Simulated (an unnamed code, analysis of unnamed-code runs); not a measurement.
# Preparing ScOF (P2_1/c) as a host crystal, part 3 of 3

Aim: the runs on the perfect crystal ScOF (P2_1/c) that a defect calculation needs first.

unnamed code; plane-wave PAW DFT, LDA; relaxation of the host's cell and atoms (the session's first sound run).

So far: The structure; Host cell relaxation; Primitive cell on a dense mesh; Self-consistent run; Defect free supercell relaxed from its symmetric sites.

**6. Defect free supercell relaxed from displaced atoms**

This step: plane-wave PAW DFT, LDA; relaxation of the defect-free supercell from random displacements, a test of the host's stability (unnamed code).

File pristine.rattled/input.yaml:

```yaml
crystal:
  lattice:
    - [-5.9865332989, 5.0668156861, 5.0906581149]
    - [4.1971440973, -5.0668156861, 5.0671011012]
    - [5.9865332989, 5.0668156861, -5.0906581149]
  atoms:
    - { symbol: Sc, position: [0.3795001974, 0.4903600194, 0.5816450374] }
    - { symbol: Sc, position: [0.3795001974, 0.9903600194, 0.0816450374] }
    - { symbol: Sc, position: [0.8795001974, 0.4903600194, 0.0816450374] }
    - { symbol: Sc, position: [0.8795001974, 0.9903600194, 0.5816450374] }
    - { symbol: Sc, position: [0.091285018, 0.2596399806, 0.139140178] }
    - { symbol: Sc, position: [0.091285018, 0.7596399806, 0.639140178] }
    - { symbol: Sc, position: [0.591285018, 0.2596399806, 0.639140178] }
    - { symbol: Sc, position: [0.591285018, 0.7596399806, 0.139140178] }
    - { symbol: Sc, position: [0.1204998026, 0.0096399806, 0.4183549626] }
    - { symbol: Sc, position: [0.1204998026, 0.5096399806, 0.9183549626] }
    - { symbol: Sc, position: [0.6204998026, 0.0096399806, 0.9183549626] }
    - { symbol: Sc, position: [0.6204998026, 0.5096399806, 0.4183549626] }
    - { symbol: Sc, position: [0.408714982, 0.2403600194, 0.860859822] }
    - { symbol: Sc, position: [0.408714982, 0.7403600194, 0.360859822] }
    - { symbol: Sc, position: [0.908714982, 0.2403600194, 0.360859822] }
    - { symbol: Sc, position: [0.908714982, 0.7403600194, 0.860859822] }
    - { symbol: O, position: [0.3790860255, 0.2785536709, 0.6457402293] }
    - { symbol: O, position: [0.3790860255, 0.7785536709, 0.1457402293] }
    - { symbol: O, position: [0.8790860255, 0.2785536709, 0.1457402293] }
    - { symbol: O, position: [0.8790860255, 0.7785536709, 0.6457402293] }
    - { symbol: O, position: [0.3671865584, 0.4714463291, 0.3505323546] }
    - { symbol: O, position: [0.3671865584, 0.9714463291, 0.8505323546] }
    - { symbol: O, position: [0.8671865584, 0.4714463291, 0.8505323546] }
    - { symbol: O, position: [0.8671865584, 0.9714463291, 0.3505323546] }
    - { symbol: O, position: [0.1209139745, 0.2214463291, 0.3542597707] }
    - { symbol: O, position: [0.1209139745, 0.7214463291, 0.8542597707] }
    - { symbol: O, position: [0.6209139745, 0.2214463291, 0.8542597707] }
    - { symbol: O, position: [0.6209139745, 0.7214463291, 0.3542597707] }
    - { symbol: O, position: [0.1328134416, 0.0285536709, 0.6494676454] }
    - { symbol: O, position: [0.1328134416, 0.5285536709, 0.1494676454] }
    - { symbol: O, position: [0.6328134416, 0.0285536709, 0.1494676454] }
    - { symbol: O, position: [0.6328134416, 0.5285536709, 0.6494676454] }
    - { symbol: F, position: [0.4915377652, 0.3001339454, 0.1342960322] }
    - { symbol: F, position: [0.4915377652, 0.8001339454, 0.6342960322] }
    - { symbol: F, position: [0.9915377652, 0.3001339454, 0.6342960322] }
    - { symbol: F, position: [0.9915377652, 0.8001339454, 0.1342960322] }
    - { symbol: F, position: [0.3341620868, 0.4498660546, 0.9414038198] }
    - { symbol: F, position: [0.3341620868, 0.9498660546, 0.4414038198] }
    - { symbol: F, position: [0.8341620868, 0.4498660546, 0.4414038198] }
    - { symbol: F, position: [0.8341620868, 0.9498660546, 0.9414038198] }
    - { symbol: F, position: [0.0084622348, 0.1998660546, 0.8657039678] }
    - { symbol: F, position: [0.0084622348, 0.6998660546, 0.3657039678] }
    - { symbol: F, position: [0.5084622348, 0.1998660546, 0.3657039678] }
    - { symbol: F, position: [0.5084622348, 0.6998660546, 0.8657039678] }
    - { symbol: F, position: [0.1658379132, 0.0501339454, 0.0585961802] }
    - { symbol: F, position: [0.1658379132, 0.5501339454, 0.5585961802] }
    - { symbol: F, position: [0.6658379132, 0.0501339454, 0.5585961802] }
    - { symbol: F, position: [0.6658379132, 0.5501339454, 0.0585961802] }
basis:
  ecutwfc: 420
  xc_grid: 2
hamiltonian:
  xc: lda
kpoints:
  mp_grid: { grid: [1, 1, 1] }
scf:
  occupations: { method: fermi_dirac, width: 0.01 }
  max_iter: 80
output:
  forces: true
relax:
  f_tol: 0.01
  max_steps: 120
  random_displacement: { amplitude: 0.08, seed: 57 }
checkpoint:
  write: "../pristine.rattled.run"
  compress: false
  write_wavefunctions: false
  write_every: 100000
```

On the command line:

```sh
> dft run input.yaml --threads 4 --pin off --max-ram 7536MiB --backend cpu --events-out ev --progress --plain --runs-dir out
```

Numbers of over 12 decimals in the logs are rounded to 6 here.

Output:

```text
[...]
Crystal: 48 atoms, lattice volume = 523.915 Å³
Basis set: ecut = 420 eV, 10199 PW (Γ), exchange–correlation on 128×120×128 points (8 copies of the dense FFT grid, shifted against one another)
Bands: 240, of which v1, the nominal top of the filled ones, is band 192 counted from 1 (191 counted from 0)
Symmetry: 1 space group operations
k-points: 1
[...]
SCF iter   1: F=—  HF=-55108.264329 eV  |F-HF|=—  |Δ(HF+E_count)|=         —  Δρ=2.08e-2  dr2=1.84e0  ethr=1.77e-3  ⟨swp⟩=5.0  Hψ=855  notcnv=0  defer=28
[...]
SCF iter   8: F=-55107.781289 eV  HF=-55107.781289 eV  |F-HF|=4.41e-8  |Δ(HF+E_count)|=   5.07e-6  Δρ=1.03e-5  dr2=5.59e-7  ethr=6.51e-10  ⟨swp⟩=3.0  Hψ=751  notcnv=0
SCF 1 converged in 8 iterations: F = -55107.781289 eV  dr2 = 5.59e-7
[...]
relax step   1: F+E_penalty+E_count = -55107.78128855 eV  Δ(F+E_penalty+E_count) = +0.000e0 eV  max|allowed force component| = 2.539e0 eV/Å  Δτ_max = 0.0000 Å  (8 SCF iters, dr2 threshold 2.50e-6 eV, accepted)
[...]
relax step   2: F+E_penalty+E_count = -55109.45638479 eV  Δ(F+E_penalty+E_count) = -1.675e0 eV  max|allowed force component| = 8.072e-1 eV/Å  Δτ_max = 0.1023 Å  (6 SCF iters, dr2 threshold 1.00e-4 eV, accepted)
relax step   3: F+E_penalty+E_count = -55109.86558233 eV  Δ(F+E_penalty+E_count) = -4.092e-1 eV  max|allowed force component| = 4.026e-2 eV/Å  Δτ_max = 0.0861 Å  (6 SCF iters, dr2 threshold 4.07e-5 eV, accepted)
relax step   4: F+E_penalty+E_count = -55109.86558870 eV  Δ(F+E_penalty+E_count) = -6.370e-6 eV  max|allowed force component| = 4.029e-2 eV/Å  Δτ_max = 0.0000 Å  (5 SCF iters, accepted)
relax step   5: F+E_penalty+E_count = -55109.86786741 eV  Δ(F+E_penalty+E_count) = -2.279e-3 eV  max|allowed force component| = 2.226e-3 eV/Å  Δτ_max = 0.0163 Å  (7 SCF iters, dr2 threshold 1.01e-7 eV, accepted)
[...]
SCF iter   2: F=-55109.867867 eV  HF=-55109.867867 eV  |F-HF|=4.80e-10  |Δ(HF+E_count)|=  8.15e-10  Δρ=7.87e-7  dr2=4.42e-9  ethr=3.46e-12  ⟨swp⟩=3.0  Hψ=512  notcnv=0
SCF 6 converged in 2 iterations: F = -55109.867867 eV  dr2 = 4.42e-9
relax step   6: F+E_penalty+E_count = -55109.86786742 eV  Δ(F+E_penalty+E_count) = -3.405e-9 eV  max|allowed force component| = 2.225e-3 eV/Å  Δτ_max = 0.0000 Å  (2 SCF iters, accepted)
SCF converged after 2 iterations
Free energy (F): -55109.867867 eV
[...]
Internal energy: -55109.867867 eV  (E = F + TS)
E sigma→0 (E₀):  -55109.867867 eV
Fermi energy:    9.993803 eV
[...]
--- Forces (eV/Å), atoms counted from 1 ---
  atom   1  Sc     0.00071481    -0.00101823     0.00032385
  atom   2  Sc     0.00111542    -0.00058039     0.00114873
  atom   3  Sc     0.00111685    -0.00128302     0.00084349
  atom   4  Sc     0.00069433    -0.00089393     0.00118607
  atom   5  Sc    -0.00063054    -0.00059414    -0.00039775
  atom   6  Sc    -0.00063460    -0.00114677    -0.00108958
  atom   7  Sc    -0.00084994    -0.00084652    -0.00119178
  atom   8  Sc    -0.00128740    -0.00142834    -0.00062040
  atom   9  Sc    -0.00069232     0.00021049    -0.00119157
  atom  10  Sc    -0.00027499     0.00085913    -0.00077664
  atom  11  Sc    -0.00103062     0.00062330    -0.00139509
  atom  12  Sc    -0.00048792     0.00117233    -0.00048452
  atom  13  Sc     0.00051830     0.00066888     0.00038610
  atom  14  Sc     0.00052170     0.00019084     0.00100543
  atom  15  Sc     0.00083740     0.00076564     0.00048969
  atom  16  Sc     0.00060979     0.00086526     0.00078683
  atom  17  O      0.00110776     0.00171797     0.00104891
  atom  18  O      0.00117657     0.00119707     0.00038994
  atom  19  O      0.00130506     0.00126296     0.00070555
  atom  20  O      0.00151373     0.00100588     0.00069142
  atom  21  O     -0.00135272     0.00100119    -0.00035731
  atom  22  O     -0.00132443     0.00086059    -0.00054607
  atom  23  O     -0.00130982     0.00105831    -0.00048046
  atom  24  O     -0.00181579     0.00102632    -0.00034143
  atom  25  O     -0.00185689    -0.00057620    -0.00055670
  atom  26  O     -0.00081104    -0.00032835    -0.00058422
  atom  27  O     -0.00114800    -0.00099513    -0.00031236
  atom  28  O     -0.00126122    -0.00046720    -0.00041263
  atom  29  O      0.00134456    -0.00049674     0.00092188
  atom  30  O      0.00189843    -0.00110909     0.00074847
  atom  31  O      0.00100420    -0.00072121     0.00071421
  atom  32  O      0.00166419    -0.00092605     0.00036000
  atom  33  F      0.00154166     0.00077213    -0.00115147
  atom  34  F      0.00219169     0.00012116    -0.00135129
  atom  35  F      0.00168267    -0.00110807    -0.00164049
  atom  36  F      0.00194131    -0.00020525    -0.00173602
  atom  37  F     -0.00163765     0.00071073     0.00125484
  atom  38  F     -0.00222451     0.00032475     0.00166898
  atom  39  F     -0.00153044     0.00068146     0.00123035
  atom  40  F     -0.00157554     0.00020650     0.00066095
  atom  41  F     -0.00169263     0.00007554     0.00164260
  atom  42  F     -0.00142296    -0.00064570     0.00046016
  atom  43  F     -0.00135272    -0.00016249     0.00197065
  atom  44  F     -0.00157716    -0.00082809     0.00060991
  atom  45  F      0.00144599    -0.00016871    -0.00088051
  atom  46  F      0.00138550     0.00004165    -0.00152743
  atom  47  F      0.00107061    -0.00054905    -0.00090446
  atom  48  F      0.00138294    -0.00031984    -0.00130220
  max |Σ_I F_I| component: 2.16e-5 eV/Å
--- Relaxed structure (6 steps of the walk, 6 accepted, 0 SCFs on fresh bases) ---
  F+E_penalty+E_count = -55109.86786742 eV   max|allowed force component| = 2.225e-3 eV/Å
  atoms:
    - { symbol: Sc, position: [0.380638, 0.492232, 0.582616] }
    - { symbol: Sc, position: [0.380609, 0.992203, 0.082589] }
    - { symbol: Sc, position: [0.880640, 0.492224, 0.082610] }
    - { symbol: Sc, position: [0.880620, 0.992210, 0.582610] }
    - { symbol: Sc, position: [0.092405, 0.261236, 0.139846] }
    - { symbol: Sc, position: [0.092420, 0.761254, 0.639841] }
    - { symbol: Sc, position: [0.592414, 0.261251, 0.639852] }
    - { symbol: Sc, position: [0.592415, 0.761259, 0.139864] }
    - { symbol: Sc, position: [0.121830, 0.011260, 0.419269] }
    - { symbol: Sc, position: [0.121825, 0.511244, 0.919253] }
    - { symbol: Sc, position: [0.621835, 0.011263, 0.919270] }
    - { symbol: Sc, position: [0.621803, 0.511230, 0.419240] }
    - { symbol: Sc, position: [0.410040, 0.242229, 0.862019] }
    - { symbol: Sc, position: [0.410029, 0.742214, 0.362022] }
    - { symbol: Sc, position: [0.910037, 0.242224, 0.362021] }
    - { symbol: Sc, position: [0.910035, 0.742213, 0.862005] }
    - { symbol: O, position: [0.380491, 0.280732, 0.646995] }
    - { symbol: O, position: [0.380486, 0.780727, 0.146994] }
    - { symbol: O, position: [0.880494, 0.280725, 0.146994] }
    - { symbol: O, position: [0.880487, 0.780705, 0.646973] }
    - { symbol: O, position: [0.368287, 0.472735, 0.351216] }
    - { symbol: O, position: [0.368301, 0.972745, 0.851211] }
    - { symbol: O, position: [0.868297, 0.472743, 0.851212] }
    - { symbol: O, position: [0.868290, 0.972746, 0.351222] }
    - { symbol: O, position: [0.121946, 0.222753, 0.354879] }
    - { symbol: O, position: [0.121942, 0.722726, 0.854843] }
    - { symbol: O, position: [0.621955, 0.222753, 0.854877] }
    - { symbol: O, position: [0.621933, 0.722738, 0.354867] }
    - { symbol: O, position: [0.134150, 0.030726, 0.650653] }
    - { symbol: O, position: [0.134154, 0.530703, 0.150640] }
    - { symbol: O, position: [0.634149, 0.030733, 0.150656] }
    - { symbol: O, position: [0.634154, 0.530713, 0.650638] }
    - { symbol: F, position: [0.489259, 0.300632, 0.134091] }
    - { symbol: F, position: [0.489346, 0.800647, 0.634126] }
    - { symbol: F, position: [0.989371, 0.300657, 0.634139] }
    - { symbol: F, position: [0.989357, 0.800659, 0.134127] }
    - { symbol: F, position: [0.335499, 0.452838, 0.940096] }
    - { symbol: F, position: [0.335504, 0.952826, 0.440151] }
    - { symbol: F, position: [0.835478, 0.452812, 0.440075] }
    - { symbol: F, position: [0.835512, 0.952836, 0.940107] }
    - { symbol: F, position: [0.013116, 0.202810, 0.867740] }
    - { symbol: F, position: [0.013187, 0.702843, 0.367761] }
    - { symbol: F, position: [0.513100, 0.202790, 0.367731] }
    - { symbol: F, position: [0.513204, 0.702851, 0.867780] }
    - { symbol: F, position: [0.166938, 0.050627, 0.061746] }
    - { symbol: F, position: [0.166966, 0.550667, 0.561757] }
    - { symbol: F, position: [0.666961, 0.050654, 0.561776] }
    - { symbol: F, position: [0.666973, 0.550659, 0.061792] }
```

Wall time 9.4 s (4 threads of Intel Xeon Platinum 8488C (Sapphire Rapids), shared host); peak memory 0.76 GiB.

Step by step:

| step | energy less that of the first step (eV) | largest force component (eV/Å) |
| --- | --- | --- |
| 1 | 0.0000 | 2.5392 |
| 2 | -1.6751 | 0.8072 |
| 3 | -2.0843 | 0.0403 |
| 4 | -2.0843 | 0.0403 |
| 5 | -2.0866 | 0.0022 |
| 6 | -2.0866 | 0.0022 |

The atoms that moved most (Å, from the sites as typed, ahead of the random displacement, the mean shift of all atoms taken out):

| atom | dx | dy | dz | length |
| --- | --- | --- | --- | --- |
| F44 | -0.009 | 0.017 | 0.018 | 0.027 |
| F33 | 0.009 | -0.017 | -0.018 | 0.027 |
| F42 | -0.009 | 0.017 | 0.018 | 0.027 |
| F37 | -0.009 | -0.017 | 0.018 | 0.027 |
| F48 | 0.009 | 0.017 | -0.018 | 0.027 |
| F39 | -0.009 | -0.017 | 0.018 | 0.027 |
| F40 | -0.009 | -0.017 | 0.018 | 0.026 |
| F47 | 0.009 | 0.017 | -0.018 | 0.026 |

The relaxation ends 43 meV an atom lower than the displaced start, with a largest force component of 0.0022 eV/Å.

**7. Summary of results**

| Item | Value |
| --- | --- |
| primitive cell vectors, lengths | 5.092, 5.067, 5.157 Å |
| supercell relaxed in its symmetry less the displaced and relaxed one | 0.000 eV |
| energy an atom at the zone centre alone less that on the dense mesh | 0.003 eV |

Step 2: From the first step to the last the energy fell by 0.207 eV, across changes of basis, and the largest move was 0.009 Å (Sc1 and 3 other atoms alike). Step 6: The energy fell by 2.087 eV from the randomly displaced start; against the sites as typed, F44 ends farthest off, by 0.03 Å, once the mean shift is taken out. The displaced cell ends within 0.01 eV of the symmetric one relaxed in its symmetry, so no lower structure shows in this supercell. All at zero temperature.

[Logs are printed without paths, hosts, clocks, repeated set-up lines and the standing remarks that a program may print on its own settings, such as how far it seeks lower states.]

[Hosts, paths, dates, database ids (printed as entryN), source tags and the programs' standing remarks are cut or masked in the printed files.]

[Runs of the host that timed out are not shown.]

[For some hosts the program warned that the k-mesh of the response run may be too coarse for force constants and the static dielectric constant; such warnings are not always shown.]
